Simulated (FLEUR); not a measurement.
**Collinear magnetic orders of RbNiCl3 with FLEUR**

Does RbNiCl3 prefer parallel or opposed moments?

Program: FLEUR MaX-R8.1. Level of theory: PBE with U = 6 eV on Ni d; all-electron FLAPW, Dirac cores, scalar-relativistic bands. Results are calculated unless marked as measured.

## (1) The structure

Symmetry: P6_3/mmc, No. 194, hexagonal system. Conventional cell: a = 6.955 Å, b = 6.955 Å, c = 5.906 Å, α = 90.00°, β = 90.00°, γ = 120.00°. Nearest to Rb lie 12 Cl at 3.48 to 3.64 Å. Nearest to Ni lie 6 Cl at 2.40 Å. Nearest to Cl lie 2 Ni at 2.40 Å and 4 Rb at 3.48 to 3.64 Å. Farther neighbours and most contacts between anions are not listed.

Coordinates:

```xyz
10
Lattice="6.9550 0.0000 0.0000 -3.4775 6.0232 0.0000 0.0000 0.0000 5.9060" Properties=species:S:1:pos:R:3 pbc="T T T"
Rb    0.0000    4.0155    4.4295
Rb    3.4775    2.0077    1.4765
Ni    0.0000    0.0000    0.0000
Ni    0.0000    0.0000    2.9530
Cl   -1.8438    5.0800    1.4765
Cl    1.6337    0.9432    4.4295
Cl    0.0000    1.8865    1.4765
Cl    5.3213    0.9432    4.4295
Cl    1.8438    5.0800    1.4765
Cl    3.4775    4.1367    4.4295
```

## (2) Start 1: ferro ++

The parallel start is the test of whether parallel moments hold. A Hubbard U acts on the open shell, since semilocal functionals spread its electrons too much.

inpgen writes inp.xml from crystal.txt; cutoffs, mixing, functional, smearing and local orbitals are then set in the file. The k list default-1 (kpts.xml, not shown) is a Γ-centred 4×4×4 mesh; where the ranks do not divide the number of points, some are split in two of half the weight.

File inp.xml:

```
<?xml version="1.0" encoding="UTF-8" standalone="no"?>
<fleurInput fleurInputVersion="0.39">
   <comment>
      RbNiCl3
   </comment>
   <calculationSetup>
      <cutoffs Kmax="4.31" Gmax="12.9" GmaxXC="12.9" numbands="0"/>
      <scfLoop itmax="120" minDistance="0.0001" maxIterBroyd="15" imix="Anderson" alpha="0.05" precondParam="0.0" spinf="2.0" sdNocoIR="T"/>
      <coreElectrons ctail="T" frcor="F" kcrel="0" coretail_lmax="0"/>
      <xcFunctional name="pbe" relativisticCorrections="F"/>
      <magnetism jspins="2"/>
      <soc l_soc="F" theta="0.0" phi="0.0" spav="F"/>
      <expertModes spex="0" secvar="F"/>
      <geometryOptimization l_f="F" forcealpha="1.0" forcemix="BFGS" epsdisp="0.00001" epsforce="0.00001"/>
      <ldaU l_linMix="F" mixParam="0.05" spinf="1.0"/>
   </calculationSetup>
   <cell>
      <bzIntegration valenceElectrons="96.0" mode="hist" fermiSmearingEnergy="0.00183747">
         <kPointListSelection listName="default-1"/>
         <xi:include xmlns:xi="http://www.w3.org/2001/XInclude" href="kpts.xml"> </xi:include>
      </bzIntegration>
      <xi:include xmlns:xi="http://www.w3.org/2001/XInclude" href="sym.xml"> </xi:include>
      <bulkLattice scale="1.0">
         <bravaisMatrix>
            <row-1>   13.1430451965741018     0.0000000000000000     0.0000000000000000</row-1>
            <row-2>   -6.5715225982964993    11.3822110233162253     0.0000000000000000</row-2>
            <row-3>    0.0000000000000000     0.0000000000000000    11.1607224918875989</row-3>
         </bravaisMatrix>
      </bulkLattice>
   </cell>
   <atomSpecies>
      <species name="Rubidium (Rb)" element="Rb" atomicNumber="37">
         <mtSphere radius="2.8" gridPoints="925" logIncrement="0.014"/>
         <atomicCutoffs lmax="10" lnonsphr="8"/>
         <electronConfig flipSpins="F">
            <coreConfig>(1s1/2) (2s1/2) (2p1/2) (2p3/2) (3s1/2) (3p1/2) (3p3/2) (3d3/2) (3d5/2)</coreConfig>
            <valenceConfig>(4s1/2) (4p1/2) (4p3/2) (5s1/2)</valenceConfig>
            <stateOccupation state="(5s1/2)" spinUp="0.500000" spinDown="0.500000"/>
         </electronConfig>
         <energyParameters s="5" p="5" d="4" f="4"/>
         <lo type="SCLO" l="0" n="4" eDeriv="0"/>
         <lo type="SCLO" l="1" n="4" eDeriv="0"/>
      </species>
      <species name="Nickel (Ni2.001" element="Ni" atomicNumber="28">
         <mtSphere radius="2.67" gridPoints="883" logIncrement="0.014"/>
         <atomicCutoffs lmax="10" lnonsphr="8"/>
         <electronConfig flipSpins="F">
            <coreConfig>(1s1/2) (2s1/2) (2p1/2) (2p3/2)</coreConfig>
            <valenceConfig>(3s1/2) (3p1/2) (3p3/2) (4s1/2) (3d3/2) (3d5/2)</valenceConfig>
            <stateOccupation state="(3d3/2)" spinUp="2.0" spinDown="1.2"/>
            <stateOccupation state="(3d5/2)" spinUp="3.0" spinDown="1.8"/>
         </electronConfig>
         <energyParameters s="4" p="4" d="3" f="4"/>
         <ldaU l="2" U="6.0" J="0.0" l_amf="F"/>
         <lo type="SCLO" l="0" n="3" eDeriv="0"/>
         <lo type="SCLO" l="1" n="3" eDeriv="0"/>
      </species>
      <species name="Chlorine (Cl)" element="Cl" atomicNumber="17">
         <mtSphere radius="1.74" gridPoints="575" logIncrement="0.02"/>
         <atomicCutoffs lmax="6" lnonsphr="4"/>
         <electronConfig flipSpins="F">
            <coreConfig>(1s1/2) (2s1/2) (2p1/2) (2p3/2)</coreConfig>
            <valenceConfig>(3s1/2) (3p1/2) (3p3/2)</valenceConfig>
            <stateOccupation state="(3p1/2)" spinUp="0.833333" spinDown="0.833333"/>
            <stateOccupation state="(3p3/2)" spinUp="1.666667" spinDown="1.666667"/>
         </electronConfig>
         <energyParameters s="3" p="3" d="3" f="4"/>
      </species>
   </atomSpecies>
   <atomGroups>
      <atomGroup species="Rubidium (Rb)">
         <relPos label="                   1">1.000/3.000 -1.000/3.000 -1.000/4.000</relPos>
         <relPos label="                   2">-1.000/3.000 1.000/3.000 1.000/4.000</relPos>
         <force calculate="T" relaxXYZ="TTT"/>
      </atomGroup>
      <atomGroup species="Nickel (Ni2.001">
         <relPos label="                   3">.0000000000 .0000000000 .0000000000</relPos>
         <relPos label="                   4">.0000000000 .0000000000 1.000/2.000</relPos>
         <force calculate="T" relaxXYZ="TTT"/>
      </atomGroup>
      <atomGroup species="Chlorine (Cl)">
         <relPos label="                   5">.1566000000 -.1566000000 1.000/4.000</relPos>
         <relPos label="                   6">.3132000000 .1566000000 -1.000/4.000</relPos>
         <relPos label="                   7">.1566000000 .3132000000 1.000/4.000</relPos>
         <relPos label="                   8">-.1566000000 .1566000000 -1.000/4.000</relPos>
         <relPos label="                   9">-.3132000000 -.1566000000 1.000/4.000</relPos>
         <relPos label="                  10">-.1566000000 -.3132000000 -1.000/4.000</relPos>
         <force calculate="T" relaxXYZ="TTT"/>
      </atomGroup>
   </atomGroups>
   <output dos="F" band="F" slice="F">
      <bandDOS minEnergy="-.5*Htr" maxEnergy="0.5*Htr" sigma="0.015" storeEVData="T"/>
      <plotting iplot="0" polar="F">
         <plot TwoD="T" vec1="  1.0  0.0  0.0" vec2="  0.0  1.0  0.0" vec3="  0.0  0.0  1.0" zero="  0.0  0.0  0.0" file="plot"/>
      </plotting>
      <moessbauerParams electricFieldGradient="F" isomerShift="F" coreHyperfine="F" valenceHyperfine="F"/>
   </output>
</fleurInput>
```

File crystal.txt:

```
RbNiCl3
&input film=F cartesian=F /
6.95499999999  0.00000000000  0.00000000000
-3.47750000000  6.02320668331  0.00000000000
0.00000000000  0.00000000000  5.90600000000
1.8897261246
1.0 1.0 1.0

10
37 0.33333333333  0.66666666667  0.75000000000
37 0.66666666667  0.33333333333  0.25000000000
28 0.00000000000  0.00000000000  0.00000000000 : 2.001
28 0.00000000000  0.00000000000  0.50000000000 : 2.001
17 0.15660000000  0.84340000000  0.25000000000
17 0.31320000000  0.15660000000  0.75000000000
17 0.15660000000  0.31320000000  0.25000000000
17 0.84340000000  0.15660000000  0.75000000000
17 0.68680000000  0.84340000000  0.25000000000
17 0.84340000000  0.68680000000  0.75000000000

&kpt div1=4 div2=4 div3=4 gamma=T /
```

Run with:

```
$ OMP_NUM_THREADS=1 inpgen -f crystal.txt > inpgen.log  # inp.xml is then edited as shown
$ OMP_NUM_THREADS=1 mpirun -n 4 fleur_MPI > fleur.log
```

The program printed:

```text
Welcome to FLEUR        (www.flapw.de)
      MaX-Release 8.1          (www.max-centre.eu)

 ========== k-point set info ==========
 Selected k-point list: default-1
 k-point list type: mesh
 4 x 4 x 4
 Number of k points: 12

 ------------Calculation Setup---------------------------
 Number of MPI-tasks      :            4
 Number of PE/node        :            4
 Number of OMP-threads    :            1
 k-points in parallel     :            4
 pe's per k-point         :            1
 No of k-point loops      :            3
 Eigenvalue solver        :       lapack
 Number of basis functions:         2338
 Approximate size of matrices (H+S) per k-point:         0.081 GB
 --------------------------------------------------------
 no density matrix found ... skipping LDA+U
 Reset of history
 Iteration:     1   Distance:      12.82580430 me/bohr^3
 Iteration:     2   Distance:      12.78214526 me/bohr^3
 Iteration:     3   Distance:      12.24666633 me/bohr^3
 Iteration:     4   Distance:      10.51665225 me/bohr^3
 Iteration:     5   Distance:       3.73390523 me/bohr^3
 Iteration:     6   Distance:       2.49757678 me/bohr^3
 Iteration:     7   Distance:       0.68727605 me/bohr^3
 Iteration:     8   Distance:       0.78350494 me/bohr^3
 Iteration:     9   Distance:       0.58303077 me/bohr^3
 Iteration:    10   Distance:       0.28909659 me/bohr^3
 Iteration:    11   Distance:       0.08600349 me/bohr^3
 Iteration:    12   Distance:       0.08762396 me/bohr^3
 Iteration:    13   Distance:       0.08207438 me/bohr^3
 Iteration:    14   Distance:       0.06683365 me/bohr^3
 Iteration:    15   Distance:       0.06470710 me/bohr^3
 Iteration:    16   Distance:       0.02283239 me/bohr^3
 Iteration:    17   Distance:       0.02085930 me/bohr^3
 Iteration:    18   Distance:       0.01175788 me/bohr^3
 Iteration:    19   Distance:       0.00314443 me/bohr^3
 Iteration:    20   Distance:       0.00133328 me/bohr^3
 Iteration:    21   Distance:       0.00095224 me/bohr^3
 Iteration:    22   Distance:       0.00017611 me/bohr^3
 Iteration:    23   Distance:       0.00013192 me/bohr^3
 Iteration:    24   Distance:       0.00012831 me/bohr^3
 Iteration:    25   Distance:       0.00024746 me/bohr^3
 Iteration:    26   Distance:       0.00005077 me/bohr^3

 ********************************************************************
 Run finished successfully
 Stop message:
   all done
 ********************************************************************

--- out.xml (last complete iteration) ---
<iteration numberForCurrentRun="   26" overallNumber="   26">
         [... left out ...]
         <bandgap value="3.0260794194" units="eV"/>
         <sumValenceSingleParticleEnergies value="-53.4126014450" units="Htr"/>
         <FermiEnergy value="0.0799384095" units="Htr"/>
         <valenceDensity>
            <mtCharges spin="1">
               <mtCharge atomType="1" total="3.8103156" s="0.9889506" p="2.8024409" d="0.0160672" f="0.0023181"/>
               <mtCharge atomType="2" total="9.6960208" s="1.2471238" p="3.3208128" d="5.0483028" f="0.0569687"/>
               <mtCharge atomType="3" total="2.0906021" s="0.6677734" p="1.4174679" d="0.0049012" f="0.0003901"/>
            </mtCharges>
            <mtCharges spin="2">
               <mtCharge atomType="1" total="3.8085357" s="0.9887471" p="2.8016841" d="0.0153444" f="0.0022412"/>
               <mtCharge atomType="2" total="8.0264662" s="1.2414696" p="3.3183188" d="3.3892139" f="0.0558833"/>
               <mtCharge atomType="3" total="2.0231808" s="0.6642529" p="1.3544277" d="0.0041350" f="0.0003114"/>
            </mtCharges>
            <spinDependentCharge spin="1" total="50.0000000" interstitial="10.4437142" mtSpheres="39.5562858"/>
            <spinDependentCharge spin="2" total="46.0000000" interstitial="10.1909117" mtSpheres="35.8090883"/>
            <totalCharge value="96.0000000000"/>
         </valenceDensity>
         [... left out ...]
         <allElectronCharges>
            <spinDependentCharge spin="1" total="118.0000000" interstitial="10.4451246" mtSpheres="107.5548754"/>
            <spinDependentCharge spin="2" total="114.0000000" interstitial="10.1923189" mtSpheres="103.8076811"/>
            <totalCharge value="231.9999999453"/>
         </allElectronCharges>
         <magneticMomentsInMTSpheres units="muBohr">
            <globalMagMoment atomType="1" vec="0.00000   0.00000   0.00178"/>
            <localMagMoment atomType="1" vec="0.00000   0.00000   0.00178"/>
            <globalMagMoment atomType="2" vec="0.00000   0.00000   1.66955"/>
            <localMagMoment atomType="2" vec="0.00000   0.00000   1.66955"/>
            <globalMagMoment atomType="3" vec="0.00000   0.00000   0.06742"/>
            <localMagMoment atomType="3" vec="0.00000   0.00000   0.06742"/>
         </magneticMomentsInMTSpheres>
         <moessbauerParams unitsHFF="kG" unitsIS="e/bohr^3" unitsEFG="Htr/bohr^2">
         </moessbauerParams>
         <totalEnergy value="   -11773.9753449578" units="Htr">
            <sumOfEigenvalues value="    -6812.9969530293">
               <coreElectrons value="-6759.5843515843"/>
               <valenceElectrons value="-53.4126014450"/>
            </sumOfEigenvalues>
            <densityCoulombPotentialIntegral value="-18170.9416161073"/>
            <densityEffectivePotentialIntegral value="-18817.8522062606"/>
            <chargeDenXCDenIntegral value="-498.3034090125"/>
            <FockExchangeEnergyValence value="0.0000000000"/>
            <FockExchangeEnergyCore value="0.0000000000"/>
            <atomTypeDependentContributions atomType="1">
               <electronNucleiInteractionDifferentMTs value="7186.7656576599"/>
               <MadelungTerm value="-24.8193342775"/>
            </atomTypeDependentContributions>
            <atomTypeDependentContributions atomType="2">
               <electronNucleiInteractionDifferentMTs value="3655.6536923778"/>
               <MadelungTerm value="-7.8465496832"/>
            </atomTypeDependentContributions>
            <atomTypeDependentContributions atomType="3">
               <electronNucleiInteractionDifferentMTs value="3240.5782563179"/>
               <MadelungTerm value="-81.1796363695"/>
            </atomTypeDependentContributions>
            <dftUCorrection value="-1.7867455627"/>
            <tkbTimesEntropy value="0.0000000000"/>
            <freeEnergy value="-11773.9753449578"/>
            <extrapolationTo0K value="-11773.9753449578"/>
         </totalEnergy>
         <ldaUDensityMatrix>
            <densityMatrixFor spin="1" atomType="2" uIndex="1" l="2" U="6.00000000" J="0.00000000">
               (+1.00324,+0.00000) (+0.00000,+0.00000) (+0.00000,+0.00000) (+0.00000,+0.02399) (+0.00000,+0.00000)
               (+0.00000,+0.00000) (+1.02582,+0.00000) (+0.00000,+0.00000) (+0.00000,+0.00000) (+0.00000,-0.02399)
               (+0.00000,+0.00000) (+0.00000,+0.00000) (+0.99020,+0.00000) (+0.00000,+0.00000) (+0.00000,+0.00000)
               (+0.00000,-0.02399) (+0.00000,+0.00000) (+0.00000,+0.00000) (+1.02582,+0.00000) (+0.00000,+0.00000)
               (+0.00000,+0.00000) (+0.00000,+0.02399) (+0.00000,+0.00000) (+0.00000,+0.00000) (+1.00324,+0.00000)
            </densityMatrixFor>
            <densityMatrixFor spin="2" atomType="2" uIndex="1" l="2" U="6.00000000" J="0.00000000">
               (+0.72736,+0.00000) (+0.00000,+0.00000) (+0.00000,+0.00000) (+0.00000,-0.36142) (+0.00000,+0.00000)
               (+0.00000,+0.00000) (+0.47409,+0.00000) (+0.00000,+0.00000) (+0.00000,+0.00000) (+0.00000,+0.36142)
               (+0.00000,+0.00000) (+0.00000,+0.00000) (+0.98631,+0.00000) (+0.00000,+0.00000) (+0.00000,+0.00000)
               (+0.00000,+0.36142) (+0.00000,+0.00000) (+0.00000,+0.00000) (+0.47409,+0.00000) (+0.00000,+0.00000)
               (+0.00000,+0.00000) (+0.00000,-0.36142) (+0.00000,+0.00000) (+0.00000,+0.00000) (+0.72736,+0.00000)
            </densityMatrixFor>
         </ldaUDensityMatrix>
         <ldaUDensityMatrixConvergence>
            <distance spin="1" distance="0.000000"/>
            <distance spin="2" distance="0.000005"/>
         </ldaUDensityMatrixConvergence>
         <densityConvergence units="me/bohr^3">
            <chargeDensity spin="1" distance="0.0000215209"/>
            <chargeDensity spin="2" distance="0.0000393788"/>
            <overallChargeDensity distance="0.0000380793"/>
            <spinDensity distance="0.0000507706"/>
         </densityConvergence>
      </iteration>
```

It took 14 min on 4 MPI ranks of Arm Neoverse V1, shared host; peak memory 1 GiB; 56 min of CPU time.

Spin moment in the muffin-tin sphere by atom:

```tsv
atom	spin moment in the muffin-tin sphere (μB)
Rb1	0.00
Rb2	0.00
Ni3	1.67
Ni4	1.67
Cl5	0.07
Cl6	0.07
Cl7	0.07
Cl8	0.07
Cl9	0.07
Cl10	0.07
```

Numbers from this step:

```yaml
free_energy: -320386.1908 eV
program_s_band_gap_on_this_mesh_in_a_metal_only_a_level_spacing: 3.026 eV
magnetization: 4 μB
final_state: ferromagnetic
```

After 26 cycles the largest moment stands at 1.67 μB.

[end of part 1 of 2]

[Logs and program files are shortened in this print: banners, set-up blocks, solver, clock and traceback lines can be left out without a mark of their own.]

[Logs are printed without paths, hosts, clocks, repeated set-up lines and the standing remarks that a program may print on its own settings, such as how far it seeks lower states.]

[Hosts, paths, dates, database ids (printed as entryN), source tags and the programs' standing remarks are cut or masked in the printed files.]

[Where a cell is said to come from a database of computed structures, the database is the Materials Project.]
